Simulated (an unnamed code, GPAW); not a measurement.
# Energy-loss spectra of ZnH2O2 (model structure) at finite momentum

What would EELS show for ZnH2O2 (model structure) at finite q? The structure is a model built here, which may or may not match a known phase. The cell is first relaxed with the unnamed code.

Program: GPAW 26.7.0. Level of theory: DFT, LDA, plane-wave PAW (GPAW data sets), scalar-relativistic, RPA, finite momentum transfer. Results are calculated unless marked as measured.

**1. The structure**

The cell holds 5 atoms: 1 Zn, 2 O and 2 H. Cell: a = 2.987 Å, b = 2.987 Å, c = 31.348 Å, α = 90.0°, β = 90.0°, γ = 60.0°. All Mg replaced by Zn in a single layer of MgH2O2. Vacuum lies along c. The height across the vacuum is the one that the program set for its solve, not the one typed.

As a file:

```cif
data_structure
_symmetry_space_group_name_H-M 'P 1'
_symmetry_Int_Tables_number 1
_cell_length_a 2.9873
_cell_length_b 2.9873
_cell_length_c 31.3481
_cell_angle_alpha 90.000
_cell_angle_beta 90.000
_cell_angle_gamma 60.000
_cell_volume 242.27
loop_
_atom_site_label
_atom_site_type_symbol
_atom_site_fract_x
_atom_site_fract_y
_atom_site_fract_z
_atom_site_occupancy
Zn1 Zn 0.33330 0.33330 0.31863 1
O2 O 0.00000 0.00000 0.35027 1
O3 O 0.66660 0.66660 0.28699 1
H4 H 0.97170 0.97170 0.37883 1
H5 H 0.69490 0.69490 0.25844 1
```

**2. Relaxation**

Spectra hang on bond lengths, so the cell is first brought to its minimum.

This step: DFT, LDA, plane-wave PAW, default files, scalar-relativistic, relaxation (unnamed code).

The input, input.yaml:

```yaml
crystal:
  lattice:
    - [2.98731104, 0.0, 0.0]
    - [1.49365552, 2.58708725, 0.0]
    - [0.0, 0.0, 19.9770838]
  atoms:
    - { symbol: Zn, position: [0.3333, 0.3333, 0.5] }
    - { symbol: O, position: [0.0, 0.0, 0.54964773] }
    - { symbol: O, position: [0.6666, 0.6666, 0.45035227] }
    - { symbol: H, position: [0.9717, 0.9717, 0.59446009] }
    - { symbol: H, position: [0.6949, 0.6949, 0.40553991] }
  periodic: [true, true, false]
kpoints:
  mp_grid: { grid: [9, 9, 1] }
scf:
  occupations: { method: fermi_dirac, width: 0.05 }
hamiltonian:
  xc: lda
output:
  forces: true
  stress: true
relax:
  f_tol: 0.02
  max_steps: 50
  cell: {}
```

Run with:

```console
$ dft run input.yaml --threads 1 --pin off --max-ram 4096MiB --backend cpu --events-out ev --progress --plain --runs-dir out
```

Numbers of over 12 decimals in the logs are rounded to 6 here.

Output:

```text
[...]
cell:  # Å, volume = 265.5184 Å³
    - [3.127361, 2.5353228910955322e-5, 0]
    - [1.563703, 2.708362, 0]
    - [0, 0, 31.348149]
  atoms:
    - { symbol: Zn, position: [0.333300, 0.333300, 0.318633] }
    - { symbol: O, position: [-3.57207153935228e-5, -3.5720715393523124e-5, 0.350894] }
    - { symbol: O, position: [0.666636, 0.666636, 0.286371] }
    - { symbol: H, position: [0.999955, 0.999955, 0.381784] }
    - { symbol: H, position: [0.666645, 0.666645, 0.255481] }
[key lines of the parts left out:]
SCF converged after 7 iterations
Free energy (F): -4388.509767 eV
Fermi energy:    -2.686839 eV
P = ½ c Tr σ = 0.0265 N/m
```

Run time: 58 s. Hardware: 1 thread of Arm Neoverse V1, shared host; peak memory 0.46 GiB.

With the open boundary the program solves in a cell lengthened to 31.3 Å along the normal; volumes below are of that cell.

The steps of the relaxation:

| step | energy less that of the first step (eV) | largest force component (eV/Å) | volume (Å³) |
| --- | --- | --- | --- |
| 1 | 0.0000 | 3.6818 | 242.27 |
| 2 | -0.3328 | 0.7070 | 250.01 |
| 3 | -0.3836 | 0.0645 | 258.64 |
| 4 | -0.3847 | 0.0670 | 261.70 |
| 5 | -0.3893 | 0.0159 | 262.02 |
| 6 | -0.3897 | 0.0009 | 262.03 |
| 7* | -0.4282 | 0.0036 | 262.03 |
| 8 | -0.4269 | 0.0042 | 264.96 |
| 9 | -0.4263 | 0.0006 | 265.52 |
| 10* | -0.4307 | 0.0005 | 265.52 |

Relaxation steps marked * repeat the geometry before them on a plane-wave basis chosen anew for their cell, so energy and pressure can jump there.

The run keeps the 4 symmetry operations that it works with, so distortions that break them were not tested.

| cell as run | before | after | change |
| --- | --- | --- | --- |
| a (Å) | 2.987 | 3.127 | +4.7 % |
| b (Å) | 2.987 | 3.127 | +4.7 % |

The atoms that moved most (Å, along periodic axes as changes of fractional coordinates times the final cell, across vacuum about the mean position):

| atom | dx | dy | dz | length |
| --- | --- | --- | --- | --- |
| H4 | 0.133 | 0.077 | 0.093 | 0.179 |
| H5 | -0.133 | -0.077 | -0.093 | 0.179 |
| O2 | 0.000 | 0.000 | 0.020 | 0.020 |
| O3 | 0.000 | 0.000 | -0.020 | 0.020 |

The relaxed structure:

```xyz
5
Lattice="3.1274 0.0000 0.0000 1.5637 2.7084 0.0000 0.0000 0.0000 31.3481" Properties=species:S:1:pos:R:3
Zn    1.5635    0.9027    9.9885
O    -0.0002   -0.0001   10.9999
O     3.1272    1.8055    8.9772
H     4.6909    2.7083   11.9682
H     3.1273    1.8055    8.0089
```

The relaxation ends with a largest force component of 4.7e-4 eV/Å.

**3. Ground state**

The self-consistent density comes first; it also tells whether there is a gap, which decides the occupations and the need for a Drude term.

This step: DFT, LDA, plane-wave PAW (GPAW data sets), scalar-relativistic, ground state (GPAW 26.7.0).

The cell differs from the one that the last finished run ended in (c 31.348 → 19.977 Å).

The input, gs.py:

```python
from ase import Atoms
from ase.dft.bandgap import bandgap
from gpaw import GPAW, PW, FermiDirac

atoms = Atoms(['Zn', 'O', 'O', 'H', 'H'],
              cell=[[3.12736121, 0.00002535, 0.00000000],
                    [1.56370256, 2.70836158, 0.00000000],
                    [0.00000000, 0.00000000, 19.97708380]],
              scaled_positions=[[0.33330000, 0.33330000, 0.50000000],
                                [0.99996428, 0.99996428, 0.55062451],
                                [0.66663572, 0.66663572, 0.44937549],
                                [0.99995547, 0.99995547, 0.59909759],
                                [0.66664453, 0.66664453, 0.40090241]],
              pbc=[True, True, False])
atoms.calc = GPAW(mode=PW(400), xc='LDA', kpts={'size': (8, 8, 1), 'gamma': True},
                  occupations=FermiDirac(0.05), maxiter=150, txt='gs.txt')
print('energy (eV)', atoms.get_potential_energy())
print('Fermi level (eV)', atoms.calc.get_fermi_level())
print('valence electrons', atoms.calc.get_number_of_electrons())
print('gap (eV)', bandgap(atoms.calc, output=None)[0])
print('direct gap (eV)', bandgap(atoms.calc, direct=True, output=None)[0])
atoms.calc.write('gs.gpw')
```

Run with:

```console
$ OMP_NUM_THREADS=1 python gs.py
```

Output:

```text
__  _  _
 | _ |_)|_||  |
 |__||  | ||/\| - 26.7.0

Versions:
  Python: 3.12.14
  ASE:    3.29.0
  Numpy:  2.5.5
  Scipy:  1.18.1
  Libxc:  7.0.0

Input parameters:
  mode=PW(ecut=400.0),
  kpts=MonkhorstPack(size=(8, 8, 1), gamma=True),
  maxiter=150,
  occupations=Occupations(name='fermi-dirac', width=0.05, fixmagmom=False),
  xc=XC(name='LDA')

Diagonalizing LCAO Hamiltonian
Converting LCAO to pw mode

[...]
|          6 |        -6.208 |     2.000 |
[...]
|         17 |         2.471 |     0.000 |
|         18 |         3.967 |     0.000 |

Gap: 1.988 eV
Transition (v -> c):
  (s=0, k=0, n=12, [0.00, 0.00, 0.00]) -> (s=0, k=0, n=13, [0.00, 0.00, 0.00])
No difference between direct/indirect transitions
vacuum-level: 1.459  # V

--- standard output ---
energy (eV) -22.494511
Fermi level (eV) -1.265671
valence electrons 26.0
gap (eV) 1.987925
direct gap (eV) 1.987925
[key lines of the parts left out:]
Converged in 10 steps
Free energy:     -22.494511
dipole moment: (14.394452, 8.310641, 0.000004)  # |e|*Ang
```

Numbers from this step:

* energy: -22.49 eV
* Fermi energy: -1.266 eV
* gap on the k-mesh: 1.988 eV
* direct gap on the mesh: 1.988 eV
* electrons: 26

There is a gap, 1.99 eV on this mesh (points off the mesh can give less).

**4. Bands for the response**

The response needs many more empty bands than the density does.

This step: DFT, LDA, plane-wave PAW (GPAW data sets), scalar-relativistic, bands at fixed density (GPAW 26.7.0).

The input, nscf.py:

```python
from ase.dft.bandgap import bandgap
from gpaw import GPAW, FermiDirac

calc = GPAW('gs.gpw').fixed_density(kpts={'size': (16, 16, 1), 'gamma': True}, nbands=59, convergence={'bands': 53},
                                    occupations=FermiDirac(0.001), txt='nscf.txt')
print('gap (eV)', bandgap(calc, output=None)[0])
print('direct gap (eV)', bandgap(calc, direct=True, output=None)[0])
print('top band over the Fermi level (eV)', min(calc.get_eigenvalues(kpt=k)[52] for k in range(len(calc.get_ibz_k_points()))) - calc.get_fermi_level())
calc.write('full.gpw', mode='all')
```

Run with:

```console
$ OMP_NUM_THREADS=1 python nscf.py
```

Output:

```text
Diagonalizing LCAO Hamiltonian
Converting LCAO to pw mode
convergence criteria:
- Maximum integral of absolute [eigenst]ate change: 4e-08 eV^2 / valence electron
maximum number of iterations: 150

SCF iterations
|iter     |      energy | eigst |  dens |
|iter:   1||             | +3.60 |       |
|iter:   2||             | +2.46 |       |
|iter:   3||             | +1.78 |       |
[...]
|iter:  15||             | -6.65 |       |
|iter:  16||             | -7.30 |       |
|iter:  17||             | -7.68c|       |
SCF steps: 17
  __  _  _
 | _ |_)|_||  |
 |__||  | ||/\| - 26.7.0

Versions:
  Python: 3.12.14
  ASE:    3.29.0
  Numpy:  2.5.5
  Scipy:  1.18.1
  Libxc:  7.0.0

Input parameters:
  mode=PW(ecut=400.0),
  convergence={'bands': 53},
  gpts=array([15, 15, 96]),
  kpts=MonkhorstPack(size=(16, 16, 1), gamma=True),
  maxiter=150,
  nbands=59,
  occupations=Occupations(name='fermi-dirac', width=0.001, fixmagmom=False),
  parallel={},
  xc=XC(name='LDA')

--- standard output ---
gap (eV) 1.987925
direct gap (eV) 1.987925
top band over the Fermi level (eV) 21.452495
```

**5. Loss at finite momentum**

At finite momentum transfer the loss function −Im 1/ε shows plasmons and single-particle transitions.

This step: DFT, LDA, plane-wave PAW (GPAW data sets), scalar-relativistic, RPA, finite momentum transfer (GPAW 26.7.0).

The input, eels.py:

```python
import numpy as np
from gpaw.response.df import DielectricFunction

df = DielectricFunction('full.gpw', frequencies={'type': 'nonlinear', 'domega0': 0.03, 'omega2': 8},
                        ecut=50,
                        eta=0.05,
                        nbands=53,
                        truncation='2D',
                        txt='df.txt')
for i, q_c in enumerate([[0.0625000000, 0.0000000000, 0.0000000000], [0.1250000000, 0.0000000000, 0.0000000000], [0.1875000000, 0.0000000000, 0.0000000000], [0.3750000000, 0.0000000000, 0.0000000000], [0.5000000000, 0.0000000000, 0.0000000000]]):
    df.get_eels_spectrum(xc='RPA', q_c=np.array(q_c), filename=f'eels_{i}.csv')
```

Run with:

```console
$ OMP_NUM_THREADS=1 python eels.py
```

Output:

```text
Using integrator: PointIntegrator
NonLinearFrequencyDescriptor(from 0.000 to 43.870 eV, 448 points)
Nonperiodic BCs:  [False False  True]
Using integrator: PointIntegrator
NonLinearFrequencyDescriptor(from 0.000 to 43.870 eV, 448 points)
Nonperiodic BCs:  [False False  True]

Calculating chi0 body with:
    Ground state adapter containing:
    Number of spins: 1
    Number of kpoints: 256
    Number of irreducible kpoints: 73
    Number of completely occupied states: 13
    Number of partially occupied states: 13

    Linear response parametrization:
    q_c: [0.0625, 0.0, 0.0]
    Number of frequency points: 448
    Planewave cutoff: 50.0
    Number of bands: 53
    Number of planewaves: 131
    Broadening (eta): 0.05

Integrating chi0 body.

Symmetries of q_c:
    Direct symmetries (Uq -> q): 1
    Indirect symmetries (TUq -> q): 0
In total 1 allowed symmetries.

  ( 1  0  0)
  ( 0  1  0)
  ( 0  0  1)

256 groups of equivalent kpoints. 0.0% reduction.

Integral kind: spectral function
```

Numbers from this step:

| Quantity | Value |
| --- | --- |
| centre of weight of the strongest loss peak in the window | 16.48 eV |

The loss function −Im 1/ε(q,E) has structure finer than the step of the table below, so its rows give means over 0.5 eV, whole bins alone (the curve runs from 0 to 21.3 eV). Peaks (eV: height): q = 0.14 Å⁻¹ 15.54: 0.609, 17.17: 0.544, 19.09: 0.427, 20.06: 0.419; q = 0.29 Å⁻¹ 12.75: 0.266, 17.17: 0.474, 19.21: 0.428, 20.06: 0.398; q = 0.43 Å⁻¹ 10.38: 0.176, 12.67: 0.207, 17.28: 0.382, 18.97: 0.355; q = 0.87 Å⁻¹ 19.33: 0.251; q = 1.16 Å⁻¹ 14.59: 0.119, 19.33: 0.203.

The momentum lies along (0.87, -0.50, 0.00); shown as far as the bands summed reach, 21 eV; for a sheet the height is as the program scales it; sum at mesh points, not converged in k. The loss function −Im 1/ε(q,E) by energy loss; means over each step:

| energy loss (eV) | q = 0.14 Å⁻¹ | q = 0.29 Å⁻¹ | q = 0.43 Å⁻¹ | q = 0.87 Å⁻¹ | q = 1.16 Å⁻¹ |
| --- | --- | --- | --- | --- | --- |
| 0.5 | 3.5e-4 | 2.1e-4 | 1.4e-4 | 5.6e-5 | 3.3e-5 |
| 1.0 | 7.9e-4 | 4.7e-4 | 3.1e-4 | 1.2e-4 | 6.9e-5 |
| 1.5 | 0.00155 | 8.8e-4 | 5.6e-4 | 1.9e-4 | 1.1e-4 |
| 2.0 | 0.00853 | 0.00381 | 0.00137 | 2.9e-4 | 1.6e-4 |
| 2.5 | 0.0267 | 0.0142 | 0.00873 | 5.5e-4 | 2.9e-4 |
| 3.0 | 0.0824 | 0.0426 | 0.0221 | 0.00135 | 5.3e-4 |
| 3.5 | 0.155 | 0.0711 | 0.0419 | 0.00615 | 9.5e-4 |
| 4.0 | 0.179 | 0.118 | 0.0742 | 0.0275 | 0.00493 |
| 4.5 | 0.133 | 0.100 | 0.0849 | 0.0268 | 0.0128 |
| 5.0 | 0.126 | 0.0819 | 0.0649 | 0.0197 | 0.0182 |
| 5.5 | 0.0974 | 0.0804 | 0.0638 | 0.0365 | 0.0159 |
| 6.0 | 0.102 | 0.0600 | 0.0564 | 0.0390 | 0.0175 |
| 6.5 | 0.170 | 0.0940 | 0.0573 | 0.0405 | 0.0232 |
| 7.0 | 0.155 | 0.113 | 0.0826 | 0.0454 | 0.0278 |
| 7.5 | 0.135 | 0.0868 | 0.0797 | 0.0451 | 0.0336 |
| 8.0 | 0.195 | 0.111 | 0.0728 | 0.0517 | 0.0401 |
| 8.5 | 0.214 | 0.134 | 0.0976 | 0.0499 | 0.0389 |
| 9.0 | 0.231 | 0.157 | 0.118 | 0.0532 | 0.0395 |
| 9.5 | 0.261 | 0.161 | 0.127 | 0.0683 | 0.0492 |
| 10.0 | 0.291 | 0.180 | 0.125 | 0.0706 | 0.0457 |
| 10.5 | 0.305 | 0.204 | 0.158 | 0.0822 | 0.0499 |
| 11.0 | 0.302 | 0.192 | 0.147 | 0.0849 | 0.0605 |
| 11.5 | 0.334 | 0.218 | 0.155 | 0.0885 | 0.0654 |
| 12.0 | 0.337 | 0.225 | 0.176 | 0.0887 | 0.0679 |
| 12.5 | 0.372 | 0.261 | 0.194 | 0.101 | 0.0763 |
| 13.0 | 0.304 | 0.232 | 0.193 | 0.121 | 0.0903 |
| 13.5 | 0.296 | 0.218 | 0.182 | 0.124 | 0.0904 |
| 14.0 | 0.318 | 0.216 | 0.165 | 0.120 | 0.0995 |
| 14.5 | 0.331 | 0.221 | 0.171 | 0.122 | 0.108 |
| 15.0 | 0.430 | 0.265 | 0.189 | 0.115 | 0.0972 |
| 15.5 | 0.561 | 0.345 | 0.254 | 0.145 | 0.122 |
| 16.0 | 0.542 | 0.384 | 0.300 | 0.176 | 0.127 |
| 16.5 | 0.498 | 0.406 | 0.296 | 0.181 | 0.136 |
| 17.0 | 0.526 | 0.450 | 0.355 | 0.190 | 0.148 |
| 17.5 | 0.466 | 0.438 | 0.367 | 0.192 | 0.169 |
| 18.0 | 0.417 | 0.377 | 0.321 | 0.223 | 0.168 |
| 18.5 | 0.355 | 0.338 | 0.297 | 0.215 | 0.179 |
| 19.0 | 0.401 | 0.389 | 0.340 | 0.235 | 0.196 |
| 19.5 | 0.358 | 0.361 | 0.336 | 0.242 | 0.192 |
| 20.0 | 0.381 | 0.375 | 0.329 | 0.231 | 0.193 |
| 20.5 | 0.339 | 0.342 | 0.306 | 0.221 | 0.172 |
| 21.0 | 0.295 | 0.335 | 0.307 | 0.203 | 0.160 |

**6. What came out**

```yaml
centre_of_weight_of_the_strongest_loss_peak_in_the_window: 16.5 eV
```

In words: At q = 0.14 Å⁻¹ the loss function has distinct maxima near 10.2 eV, 12.5 eV, 15.6 eV and 20.1 eV. Heights and fine structure depend on the k-mesh and the broadening typed. The window ends at 21 eV, and stronger loss can lie above it. Excitons are missing, and the LDA gap sets the onset of loss too low as a rule.

[Machine, clock and banner lines and Python warnings are left out of the logs.]

[Logs are printed without paths, hosts, clocks, repeated set-up lines and the standing remarks that a program may print on its own settings, such as how far it seeks lower states.]

[Hosts, paths, dates, database ids (printed as entryN), source tags and the programs' standing remarks are cut or masked in the printed files.]
